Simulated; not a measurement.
**Optical spectrum of MoSeS (model structure), level by level**

Settings are changed, step by step, from a base run on MoSeS (model structure). The cell was made here by substitution or stacking, whether or not such a phase is known. The cell given below was relaxed beforehand with the program.

Method: DFT, PBE, plane-wave PAW, default files, scalar-relativistic, independent-particle optical response without local fields.

This is a report of a sequence of runs, with most program output left out.

## 1. Set-up

The cell holds 3 atoms: 1 Mo, 1 Se and 1 S. Its edges and angles: a = 3.225 Å, b = 3.225 Å, c = 30.142 Å, α = 90.0°, β = 90.0°, γ = 60.0°. The S of the upper face replaced by Se in a single layer of MoS2. Vacuum lies along c.

## 2. Spectrum

The spectrum is a sum over vertical transitions between filled and empty bands at the fixed density, so many empty bands are needed.

Contents of input.yaml:

```yaml
crystal:
  lattice:
    - [3.2246178788, 2.8e-09, 0.0]
    - [1.6123089369, 2.7926010019, 0.0]
    - [0.0, 0.0, 30.1417896375]
  atoms:
    - { symbol: Mo, position: [0.3333333333, 0.3333333333, 0.3134917192] }
    - { symbol: Se, position: [0.6666666667, 0.6666666667, 0.372587518] }
    - { symbol: S, position: [0.0, 0.0, 0.2623132717] }
  periodic: [true, true, false]
kpoints:
  mp_grid: { grid: [12, 12, 1] }
scf:
  occupations: { method: fermi_dirac, width: 0.1 }
hamiltonian:
  xc: pbe
  pseudopotentials: { kind: paw }
output:
  optics:
    e_range: [0, 12]
    de: 0.05
    sigma: 0.1
    drude_damping: 0.03
    nscf_kmesh: { grid: [22, 22, 1] }
    bands: { spectra_wanted_up_to: 12 }
```

Launch:

```bash
> dft run input.yaml --threads 4 --pin off --max-ram 8192MiB --backend cpu --events-out ev --progress --plain --runs-dir out
```

It took 3.2 min on 4 threads of Arm Neoverse N1, shared host; peak memory 1.6 GiB; 12 min of CPU time.

Read-outs, printed or worked out from the files:

```
strongest absorbance peak                           : 5.347 eV
peak absorbance                                     : 18.23 %
bands summed                                        : 67
spectra valid up to                                 : 20.29 eV
program's estimate of the k-sum error in Im epsilon : 0.06 %
electrons in the f-sum                              : 20.95
```

The absorbance of the free sheet, E ∥ x or y has structure finer than the step of the table below, so its rows give means over 0.25 eV, whole bins alone (the curve runs from 0.3 to 12 eV). Peaks (eV: height): 1.500: 15.3, 3.950: 11.4, 4.400: 17.5, 5.350: 18.2, 7.000: 13.8, 9.050: 17.1, 10.800: 16.4.

The absorbance of the free sheet, E ∥ x or y by photon energy; means over each step:

```csv
photon energy (eV),"absorbance of the free sheet, E ∥ x or y (%)"
0.50,6.36
0.75,6.36
1.00,8.33
1.25,13.9
1.50,14.7
1.75,11.4
2.00,10.9
2.25,10.1
2.50,7.07
2.75,6.52
3.00,7.12
3.25,8.83
3.50,8.29
3.75,9.51
4.00,10.8
4.25,12.7
4.50,16.3
4.75,12.1
5.00,12.9
5.25,16.2
5.50,15.6
5.75,13.1
6.00,11.1
6.25,9.00
6.50,9.07
6.75,8.70
7.00,11.6
7.25,7.97
7.50,5.92
7.75,8.46
8.00,6.26
8.25,5.84
8.50,6.47
8.75,11.4
9.00,15.4
9.25,11.9
9.50,10.7
9.75,11.7
10.00,12.8
10.25,15.0
10.50,14.5
10.75,16.1
11.00,15.4
11.25,13.3
11.50,12.4
11.75,12.4
```

## 3. Settings drawn wide

The geometry of step 2 again, with the threshold changed.

A run with unusual but legal settings.

input.yaml, as its differences from that of step 2:

```diff
@@ -14,2 +14,3 @@
   occupations: { method: fermi_dirac, width: 0.1 }
+  convergence: { dr2_threshold: 1.0e-11 }
 hamiltonian:
```

The job ended after 3.2 min (4 threads; peak memory 1.6 GiB).

The absorbance of the free sheet has structure finer than the step of the table below, so its rows give means over 0.25 eV, whole bins alone (the curve runs from 0.3 to 12 eV). Peaks (eV: height): base run 1.500: 15.3, 3.950: 11.4, 4.400: 17.5, 5.350: 18.2, 7.000: 13.8, 9.050: 17.1, 10.800: 16.4; settings drawn wide 1.500: 15.3, 3.950: 11.4, 4.400: 17.5, 5.350: 18.2, 7.000: 13.8, 9.050: 17.1, 10.800: 16.4.

The runs together. The absorbance of the free sheet by photon energy; means over each step:

```csv
photon energy (eV),base run (%),settings drawn wide (%)
0.50,6.36,6.36
0.75,6.36,6.36
1.00,8.33,8.33
1.25,13.9,13.9
1.50,14.7,14.7
1.75,11.4,11.4
2.00,10.9,10.9
2.25,10.1,10.1
2.50,7.07,7.07
2.75,6.52,6.52
3.00,7.12,7.12
3.25,8.83,8.83
3.50,8.29,8.29
3.75,9.51,9.51
4.00,10.8,10.8
4.25,12.7,12.7
4.50,16.3,16.3
4.75,12.1,12.1
5.00,12.9,12.9
5.25,16.2,16.2
5.50,15.6,15.6
5.75,13.1,13.1
6.00,11.1,11.1
6.25,9.00,9.00
6.50,9.07,9.07
6.75,8.70,8.70
7.00,11.6,11.6
7.25,7.97,7.97
7.50,5.92,5.92
7.75,8.46,8.46
8.00,6.26,6.26
8.25,5.84,5.84
8.50,6.47,6.47
8.75,11.4,11.4
9.00,15.4,15.4
9.25,11.9,11.9
9.50,10.7,10.7
9.75,11.7,11.7
10.00,12.8,12.8
10.25,15.0,15.0
10.50,14.5,14.5
10.75,16.1,16.1
11.00,15.4,15.4
11.25,13.3,13.3
11.50,12.4,12.4
11.75,12.4,12.4
```

The strongest peak stays at 5.35 eV, at about the same cost.

## 4. Sum at the mesh points, 22×22×1

How good is the plain sum over mesh points?

input.yaml, as its differences from that of step 3:

```diff
@@ -14,3 +14,2 @@
   occupations: { method: fermi_dirac, width: 0.1 }
-  convergence: { dr2_threshold: 1.0e-11 }
 hamiltonian:
@@ -25,2 +24,3 @@
     nscf_kmesh: { grid: [22, 22, 1] }
+    kdotp_interpolation: "off"
     bands: { spectra_wanted_up_to: 12 }
```

Run time: 1.7 min. Hardware: 4 threads; peak memory 1.2 GiB.

This step gave:

```
spectra valid up to    : 20.31 eV
electrons in the f-sum : 20.96
```

The sum runs over mesh points 0.10 Å⁻¹ apart with no interpolation, so peaks are partly noise of the mesh, and the Drude plasma energy, a sum over the Fermi surface, isn't converged.

The absorbance of the free sheet has structure finer than the step of the table below, so its rows give means over 0.5 eV, whole bins alone (the curve runs from 0.3 to 12 eV). Peaks (eV: height): base run 1.50: 15.3, 3.95: 11.4, 4.40: 17.5, 5.35: 18.2, 7.00: 13.8, 9.05: 17.1, 10.80: 16.4; sum at the mesh points, 22×22×1 1.25: 15.9, 4.55: 18.4, 5.40: 17.6, 7.00: 13.6, 9.05: 17.9, 10.25: 15.9, 10.95: 16.8.

The runs together. Table of absorbance of the free sheet by photon energy; means over each step:

```
photon energy (eV)  base run (%)  sum at the mesh points, 22×22×1 (%)
               1.0          9.07                                 8.86
               1.5          14.0                                 14.3
               2.0          10.7                                 10.6
               2.5          7.54                                 7.47
               3.0          7.28                                 7.29
               3.5          8.76                                 8.72
               4.0          10.5                                 10.5
               4.5          15.2                                 15.0
               5.0          13.0                                 13.3
               5.5          15.6                                 15.7
               6.0          11.0                                 10.8
               6.5          9.06                                 8.99
               7.0          9.96                                 10.0
               7.5          6.89                                 6.89
               8.0          6.67                                 6.59
               8.5          7.28                                 7.46
               9.0          14.1                                 13.9
               9.5          11.0                                 11.0
              10.0          13.0                                 13.2
              10.5          15.0                                 14.9
              11.0          15.2                                 15.0
              11.5          12.5                                 13.0
```

## 5. A changed input

In this try the input is made faulty on purpose, to show what that does.

input.yaml, as its differences from that of step 4:

```diff
@@ -14,2 +14,4 @@
   occupations: { method: fermi_dirac, width: 0.1 }
+  max_iter: 3
+  convergence: { accept_max_iter: true }
 hamiltonian:
@@ -24,3 +26,2 @@
     nscf_kmesh: { grid: [22, 22, 1] }
-    kdotp_interpolation: "off"
     bands: { spectra_wanted_up_to: 12 }
```

It took 3.2 min on 4 threads; peak memory 1.6 GiB.

The run stopped without converging, so none of its numbers is a property of the system.

The fault put into the input: a ground state stopped after two or three iterations (scf.convergence = {"accept_max_iter": true}).

The cure is to go back to the base run's input.

## 6. Spin-orbit coupling

Does spin-orbit coupling matter here? It needs spinor wave functions, so it costs several times more.

This step: DFT, PBE, plane-wave PAW, default files, with spin-orbit coupling, independent-particle optical response without local fields.

input.yaml, as its differences from that of step 5:

```diff
@@ -14,7 +14,8 @@
   occupations: { method: fermi_dirac, width: 0.1 }
-  max_iter: 3
-  convergence: { accept_max_iter: true }
 hamiltonian:
   xc: pbe
-  pseudopotentials: { kind: paw }
+  pseudopotentials: { kind: paw_fr }
+magnetization:
+  noncollinear: true
+  spin_orbit: true
 output:
```

Wall time 26 min (4 threads); peak memory 4 GiB; 87 min of CPU time.

Read-outs, printed or worked out from the files:

```
strongest absorbance peak : 5.341 eV
peak absorbance           : 17.77 %
bands summed              : 132
spectra valid up to       : 19.90 eV
electrons in the f-sum    : 20.91
```

The absorbance of the free sheet has structure finer than the step of the table below, so its rows give means over 0.25 eV, whole bins alone (the curve runs from 0.3 to 12 eV). Peaks (eV: height): base run 1.500: 15.3, 3.950: 11.4, 4.400: 17.5, 5.350: 18.2, 7.000: 13.8, 9.050: 17.1, 10.800: 16.4; spin-orbit coupling 1.550: 15.0, 4.400: 17.1, 5.350: 17.7, 6.650: 10.2, 7.000: 13.7, 9.050: 17.0, 10.800: 16.3.

The runs together. Absorbance of the free sheet against photon energy; means over each step:

| photon energy (eV) | base run (%) | spin-orbit coupling (%) |
| --- | --- | --- |
| 0.50 | 6.36 | 6.45 |
| 0.75 | 6.36 | 6.40 |
| 1.00 | 8.33 | 9.06 |
| 1.25 | 13.9 | 13.2 |
| 1.50 | 14.7 | 14.3 |
| 1.75 | 11.4 | 11.8 |
| 2.00 | 10.9 | 10.9 |
| 2.25 | 10.1 | 10.1 |
| 2.50 | 7.07 | 7.13 |
| 2.75 | 6.52 | 6.40 |
| 3.00 | 7.12 | 7.07 |
| 3.25 | 8.83 | 8.78 |
| 3.50 | 8.29 | 8.35 |
| 3.75 | 9.51 | 9.60 |
| 4.00 | 10.8 | 10.9 |
| 4.25 | 12.7 | 12.8 |
| 4.50 | 16.3 | 16.0 |
| 4.75 | 12.1 | 12.1 |
| 5.00 | 12.9 | 12.8 |
| 5.25 | 16.2 | 16.2 |
| 5.50 | 15.6 | 15.4 |
| 5.75 | 13.1 | 13.2 |
| 6.00 | 11.1 | 11.3 |
| 6.25 | 9.00 | 9.11 |
| 6.50 | 9.07 | 8.98 |
| 6.75 | 8.70 | 8.93 |
| 7.00 | 11.6 | 11.7 |
| 7.25 | 7.97 | 7.94 |
| 7.50 | 5.92 | 5.93 |
| 7.75 | 8.46 | 8.44 |
| 8.00 | 6.26 | 6.40 |
| 8.25 | 5.84 | 5.89 |
| 8.50 | 6.47 | 6.43 |
| 8.75 | 11.4 | 11.3 |
| 9.00 | 15.4 | 15.3 |
| 9.25 | 11.9 | 12.1 |
| 9.50 | 10.7 | 10.7 |
| 9.75 | 11.7 | 11.7 |
| 10.00 | 12.8 | 12.8 |
| 10.25 | 15.0 | 15.0 |
| 10.50 | 14.5 | 14.5 |
| 10.75 | 16.1 | 16.0 |
| 11.00 | 15.4 | 15.3 |
| 11.25 | 13.3 | 13.3 |
| 11.50 | 12.4 | 12.4 |
| 11.75 | 12.4 | 12.3 |

The strongest peak hardly moves (5.347 to 5.341 eV), at 8.2 times the base run's time.

## 7. Line width, 0.3 eV

Only the lines' width or shape changes, not the transitions.

This step: DFT, PBE, plane-wave PAW, default files, scalar-relativistic, independent-particle optical response without local fields.

input.yaml, as its differences from that of step 6:

```diff
@@ -16,6 +16,3 @@
   xc: pbe
-  pseudopotentials: { kind: paw_fr }
-magnetization:
-  noncollinear: true
-  spin_orbit: true
+  pseudopotentials: { kind: paw }
 output:
@@ -24,3 +21,3 @@
     de: 0.05
-    sigma: 0.1
+    sigma: 0.3
     drude_damping: 0.03
```

Elapsed: 2.7 min, on 4 threads; peak memory 1.6 GiB.

Read-outs, printed or worked out from the files:

* strongest absorbance peak: 5.370 eV
* peak absorbance: 15.66 %
* bands summed: 70
* spectra valid up to: 20.68 eV
* program's estimate of the k-sum error in Im epsilon: 0.18 %
* electrons in the f-sum: 21.08

The absorbance of the free sheet has structure finer than the step of the table below, so its rows give means over 0.5 eV, whole bins alone (the curve runs from 0.3 to 12 eV). Peaks (eV: height): base run 1.50: 15.3, 3.95: 11.4, 4.40: 17.5, 5.35: 18.2, 7.00: 13.8, 9.05: 17.1, 10.80: 16.4; line width, 0.3 eV 1.45: 14.0, 4.50: 14.7, 5.35: 15.7, 9.05: 13.7, 10.80: 15.5.

The runs together. Absorbance of the free sheet against photon energy; means over each step:

| photon energy (eV) | base run (%) | line width, 0.3 eV (%) |
| --- | --- | --- |
| 1.0 | 9.07 | 9.43 |
| 1.5 | 14.0 | 13.4 |
| 2.0 | 10.7 | 11.1 |
| 2.5 | 7.54 | 8.07 |
| 3.0 | 7.28 | 7.43 |
| 3.5 | 8.76 | 8.83 |
| 4.0 | 10.5 | 11.0 |
| 4.5 | 15.2 | 14.1 |
| 5.0 | 13.0 | 13.8 |
| 5.5 | 15.6 | 14.9 |
| 6.0 | 11.0 | 11.3 |
| 6.5 | 9.06 | 9.26 |
| 7.0 | 9.96 | 9.62 |
| 7.5 | 6.89 | 7.43 |
| 8.0 | 6.67 | 6.72 |
| 8.5 | 7.28 | 7.98 |
| 9.0 | 14.1 | 13.0 |
| 9.5 | 11.0 | 11.6 |
| 10.0 | 13.0 | 13.1 |
| 10.5 | 15.0 | 15.0 |
| 11.0 | 15.2 | 14.9 |
| 11.5 | 12.5 | 12.7 |

The strongest peak goes from 5.35 to 5.37 eV, at about the same cost.

## 8. Outcome

- strongest absorbance peak: 5.35 eV
- peak absorbance: 18.2 %

In words: In the base run the highest peak of the absorbance, the carriers’ rise at the lowest energies apart, is 18.2 % of normally incident light, at 5.35 eV (E ∥ x, up to 12 eV). The carriers' damping of 0.03 eV is typed, not computed; it shapes the response at the lowest energies. The run has no spin polarisation; magnetic order or correlation, untested here, could change the spectrum. In the base run the cell is 30.1 Å high, and the in-plane polarisability is (ε − 1) times that height over 4π; a run in another cell uses its own height. Bands touch or overlap by little at this level, so the carriers are few and their weight hangs on smearing, mesh and functional. The Fermi-Dirac width of 0.1 eV acts as an electron temperature of 1200 K in the carriers' term.

[Logs are printed without paths, hosts, clocks, repeated set-up lines and the standing remarks that a program may print on its own settings, such as how far it seeks lower states.]

[Hosts, paths, dates, database ids (printed as entryN), source tags and the programs' standing remarks are cut or masked in the printed files.]
